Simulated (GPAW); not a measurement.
# Ba2HN: optical spectrum from first principles

Aim: the dielectric function of Ba2HN, and the optical constants that follow from it.

Program: GPAW 26.7.0. Level of theory: DFT, LDA, plane-wave PAW (GPAW data sets), scalar-relativistic, RPA, optical limit. Results are calculated unless marked as measured.

Report form: the programs' logs are mostly left out.

### Step 1. Starting point

The structure is trigonal, space group R-3m (No. 166). Conventional cell: a = 4.026 Å, b = 4.026 Å, c = 20.493 Å, α = 90.00°, β = 90.00°, γ = 120.00°. Nearest to Ba lie 3 N at 2.77 Å and 3 H at 3.01 Å. Nearest to N lie 6 Ba at 2.77 Å. Nearest to H lie 6 Ba at 3.01 Å. Farther neighbours and most contacts between anions are not listed.

As a file:

```cif
data_structure
_symmetry_space_group_name_H-M 'P 1'
_symmetry_Int_Tables_number 1
_cell_length_a 7.2156
_cell_length_b 7.2156
_cell_length_c 7.2156
_cell_angle_alpha 32.398
_cell_angle_beta 32.398
_cell_angle_gamma 32.398
_cell_volume 95.89
loop_
_atom_site_label
_atom_site_type_symbol
_atom_site_fract_x
_atom_site_fract_y
_atom_site_fract_z
_atom_site_occupancy
Ba1 Ba 0.75996 0.75996 0.75996 1
Ba2 Ba 0.24004 0.24004 0.24004 1
N3 N 0.50000 0.50000 0.50000 1
H4 H 0.00000 0.00000 0.00000 1
```

### Step 2. Ground state

The self-consistent density comes first; it also tells whether there is a gap, which decides the occupations and the need for a Drude term.

This step: DFT, LDA, plane-wave PAW (GPAW data sets), scalar-relativistic, ground state (GPAW 26.7.0).

File gs.py:

```python
from ase import Atoms
from ase.dft.bandgap import bandgap
from gpaw import GPAW, PW, FermiDirac

atoms = Atoms(['Ba', 'Ba', 'N', 'H'],
              cell=[[2.013000000018, 1.162206091889, 6.831000000000],
                    [-2.013000000018, 1.162206091889, 6.831000000000],
                    [0.000000000000, -2.324412183779, 6.831000000000]],
              scaled_positions=[[0.759960000000, 0.759960000000, 0.759960000000],
                                [0.240040000000, 0.240040000000, 0.240040000000],
                                [0.500000000000, 0.500000000000, 0.500000000000],
                                [0.000000000000, 0.000000000000, 0.000000000000]],
              pbc=[True, True, True])
atoms.calc = GPAW(mode=PW(500), xc='LDA', kpts={'size': (7, 7, 7), 'gamma': True},
                  occupations=FermiDirac(0.05), maxiter=150, txt='gs.txt')
print('energy (eV)', atoms.get_potential_energy())
print('Fermi level (eV)', atoms.calc.get_fermi_level())
print('valence electrons', atoms.calc.get_number_of_electrons())
print('gap (eV)', bandgap(atoms.calc, output=None)[0])
print('direct gap (eV)', bandgap(atoms.calc, direct=True, output=None)[0])
atoms.calc.write('gs.gpw')
```

Launch:

```bash
OMP_NUM_THREADS=1 python gs.py
```

Run time: 91 s. Hardware: 1 thread of Arm Neoverse V1, shared host; peak memory 0.22 GiB.

This step gave:

| Item | Value |
| --- | --- |
| energy | -18.74 eV |
| Fermi energy | 6.845 eV |
| gap on the k-mesh | 1.074 eV |
| direct gap on the mesh | 1.250 eV |
| electrons | 26 |

There is a gap, 1.07 eV on this mesh (points off the mesh can give less), so no carriers' term is needed.

### Step 3. Bands for the response

The response needs many more empty bands than the density does.

This step: DFT, LDA, plane-wave PAW (GPAW data sets), scalar-relativistic, bands at fixed density (GPAW 26.7.0).

File nscf.py:

```python
from ase.dft.bandgap import bandgap
from gpaw import GPAW, FermiDirac

calc = GPAW('gs.gpw').fixed_density(kpts={'size': (10, 10, 10), 'gamma': True}, nbands=65, convergence={'bands': 59},
                                    occupations=FermiDirac(0.001), txt='nscf.txt')
print('gap (eV)', bandgap(calc, output=None)[0])
print('direct gap (eV)', bandgap(calc, direct=True, output=None)[0])
print('top band over the Fermi level (eV)', min(calc.get_eigenvalues(kpt=k)[58] for k in range(len(calc.get_ibz_k_points()))) - calc.get_fermi_level())
calc.write('full.gpw', mode='all')
```

Launch:

```bash
OMP_NUM_THREADS=1 python nscf.py
```

Wall time 19 min (1 thread); peak memory 0.61 GiB.

Read-outs, printed or worked out from the files:

* gap on the k-mesh: 0.9558 eV
* direct gap on the mesh: 1.272 eV

### Step 4. Dielectric function, RPA

Local fields let the induced charge screen the field inside the cell, which as a rule lowers ε, most along directions where the density is uneven.

This step: DFT, LDA, plane-wave PAW (GPAW data sets), scalar-relativistic, RPA, optical limit (GPAW 26.7.0).

File df.py:

```python
from gpaw.response.df import DielectricFunction

df = DielectricFunction('full.gpw', frequencies={'type': 'nonlinear', 'domega0': 0.03, 'omega2': 8},
                        ecut=30,
                        eta=0.1,
                        nbands=59,
                        txt='df.txt')
for direction in ['x', 'z']:
    df.get_dielectric_function(xc='RPA', direction=direction, filename=f'df_{direction}.csv')
```

Launch:

```bash
OMP_NUM_THREADS=1 python df.py
```

Wall time 3.3 min (1 thread); peak memory 0.4 GiB.

Numbers from this step:

```
electronic dielectric constant ε∞, mean over x, y and z (by symmetry where fewer were run) : 6.925
```

The Im ε has structure finer than the step of the table below, so its rows give means over 1 eV, whole bins alone (the curve runs from 0 to 26.6 eV). Peaks (eV: height): E ∥ x 3.0: 7.11, 3.5: 6.02, 4.8: 6.03, 13.7: 1.54; E ∥ z 2.3: 7.57, 6.2: 5.08, 6.9: 4.82, 21.6: 1.49.

Sum at mesh points, not converged in k; values under the direct gap are tails of Lorentzian lines. Im ε against photon energy; means over each step:

```tsv
photon energy (eV)	E ∥ x	E ∥ z
1	0.472	0.348
2	4.27	4.00
3	6.16	6.08
4	5.03	2.93
5	5.16	2.98
6	3.99	4.17
7	2.97	4.21
8	2.70	3.29
9	1.68	1.46
10	1.07	0.956
11	0.802	0.554
12	0.704	0.584
13	0.868	0.739
14	1.40	1.16
15	1.22	1.15
16	1.25	1.10
17	1.13	1.04
18	1.04	1.10
19	1.04	0.970
20	1.05	1.09
21	1.14	1.41
22	1.36	1.30
23	0.908	0.970
24	0.643	0.626
25	0.529	0.585
26	0.468	0.539
```

The reflectivity at normal incidence has structure finer than the step of the table below, so its rows give means over 1 eV, whole bins alone (the curve runs from 0 to 26.6 eV). Peaks (eV: height): E ∥ x 2.2: 30.0, 4.8: 28.8, 8.4: 26.5, 22.7: 15.3; E ∥ z 2.2: 32.6, 6.3: 25.6, 8.1: 36.6, 8.8: 35.3, 10.0: 19.8, 23.0: 15.7.

Sum at mesh points, not converged in k. The reflectivity at normal incidence by photon energy; means over each step:

```tsv
photon energy (eV)	E ∥ x (%)	E ∥ z (%)
1	23.3	21.0
2	28.1	28.1
3	27.5	27.7
4	24.0	16.2
5	26.3	15.9
6	24.8	21.3
7	20.4	23.9
8	23.3	31.5
9	21.5	27.8
10	12.2	14.7
11	6.41	5.59
12	2.83	1.86
13	3.62	2.72
14	7.51	5.39
15	6.18	5.91
16	7.26	5.31
17	6.80	5.06
18	5.97	5.95
19	5.90	4.64
20	6.07	5.20
21	6.59	8.57
22	12.3	11.8
23	14.3	14.1
24	10.6	9.25
25	8.65	6.95
26	5.70	5.14
```

The loss function −Im 1/ε at q → 0 has structure finer than the step of the table below, so its rows give means over 1 eV, whole bins alone (the curve runs from 0 to 26.6 eV). Peaks (eV: height): E ∥ x 10.7: 0.993, 23.7: 1.47, 25.3: 1.43; E ∥ z 10.2: 1.28, 10.8: 1.25, 18.2: 0.621, 23.6: 1.38, 25.3: 1.26.

Sum at mesh points, not converged in k; values under the direct gap are tails of Lorentzian lines. Loss function −Im 1/ε at q → 0 against energy loss; means over each step:

```tsv
energy loss (eV)	E ∥ x	E ∥ z
1	0.00609	0.00599
2	0.0436	0.0382
3	0.101	0.125
4	0.148	0.228
5	0.177	0.161
6	0.246	0.170
7	0.327	0.221
8	0.371	0.296
9	0.600	0.656
10	0.870	1.03
11	0.832	0.949
12	0.509	0.388
13	0.301	0.330
14	0.454	0.345
15	0.466	0.502
16	0.547	0.469
17	0.610	0.509
18	0.609	0.557
19	0.608	0.525
20	0.610	0.477
21	0.584	0.520
22	0.681	0.715
23	1.10	1.04
24	1.35	1.29
25	1.41	1.17
26	1.16	1.02
```

Sum at mesh points, not converged in k; values under the direct gap are tails of Lorentzian lines. The Im ε, E ∥ x by photon energy; read off at these points:

```tsv
photon energy (eV)	without local fields	with local fields
0.00	0	0
0.50	0.0869	0.0756
1.00	0.292	0.249
1.50	2.28	1.88
2.00	4.70	4.01
2.50	6.88	6.25
3.00	7.57	7.07
3.50	6.47	6.02
3.85	6.45	6.02
4.00	5.43	5.01
4.50	6.02	5.15
4.65	6.69	5.82
4.79	6.57	6.03
5.00	5.45	5.18
5.50	4.75	4.45
6.00	4.16	3.91
6.50	3.20	3.08
7.00	3.09	2.93
7.50	3.08	2.99
8.00	2.70	2.63
8.50	2.06	2.04
9.00	1.72	1.73
9.50	1.19	1.20
10.00	1.07	1.08
10.50	1.01	1.08
11.00	0.770	0.771
11.50	0.835	0.697
12.00	1.10	0.766
12.50	0.859	0.639
13.00	1.30	0.728
13.50	3.02	1.39
13.60	3.10	1.50
14.00	2.43	1.43
14.50	1.78	1.13
15.00	2.35	1.23
15.50	2.28	1.37
16.00	1.99	1.22
16.50	1.98	1.23
17.00	1.78	1.10
17.50	1.92	1.07
18.00	1.88	1.05
18.50	1.92	1.04
19.00	2.01	1.02
19.50	1.84	1.04
20.00	1.52	1.04
20.50	1.08	1.06
21.00	0.976	1.09
21.50	0.686	1.37
22.00	0.471	1.45
22.50	0.406	1.14
23.00	0.377	0.862
23.50	0.323	0.723
24.00	0.367	0.632
24.50	0.306	0.594
25.00	0.299	0.537
25.50	0.282	0.462
26.00	0.301	0.453
26.50	0.267	0.514
```

At chosen wavelengths:

```tsv
wavelength (nm)	n x	k x	R (%) x	1/α x	n z	k z	R (%) z	1/α z
1550	2.77	0.027	22.0	4.5 µm	2.62	0.023	20.0	5.3 µm
1064	2.92	0.078	24.0	1.1 µm	2.74	0.066	21.7	1.3 µm
800	3.08	0.359	26.6	178 nm	2.86	0.202	23.4	315 nm
450	2.68	1.182	28.2	30 nm	2.39	1.213	26.2	30 nm
405	2.41	1.396	29.0	23 nm	2.35	1.339	27.8	24 nm
308	1.92	1.255	24.0	20 nm	1.56	0.853	14.3	29 nm
248	1.79	1.444	27.4	14 nm	1.96	0.774	16.2	26 nm
```

Below the direct gap, k and the depth come from the tails of the Lorentzian lines, not from transitions.

Rows near the edge hang on the gap, which this functional as a rule makes too small, and phonon-assisted absorption is left out.

### Step 5. Summary of results

```yaml
electronic_dielectric_constant_eps_infinity_mean_over_x_y_and_z_by_symmetry_where_fewer_were_run_rpa: 6.93
```

At this level (LDA, RPA) Ba2HN has a mean ε∞ = 6.93 and n = 2.77 at 1550 nm (E ∥ x). On the mesh the gap is 0.96 eV and the least direct gap 1.27 eV, so on this mesh the band edges lie at different points. Local fields change the static value along x from 7.88 to 7.16 (-9 %). The static values by axis are 7.16 (x), 6.45 (z). Excitons and phonon-assisted transitions are missing; LDA gaps are as a rule too small, which pulls the onset down and ε∞ up. Spin-orbit coupling is left out although heavy atoms are present. The curves end at 27 eV, about where the summed bands run out. The sum runs over mesh points 0.18 Å⁻¹ apart with no interpolation, so peaks are partly noise of the mesh; over so small a direct gap single mesh points weigh heavily, so ε∞, n and their changes from run to run can be far off.

[Machine, clock and banner lines and Python warnings are left out of the logs.]

[Logs are printed without paths, hosts, clocks, repeated set-up lines and the standing remarks that a program may print on its own settings, such as how far it seeks lower states.]

[Hosts, paths, dates, database ids (printed as entryN), source tags and the programs' standing remarks are cut or masked in the printed files.]
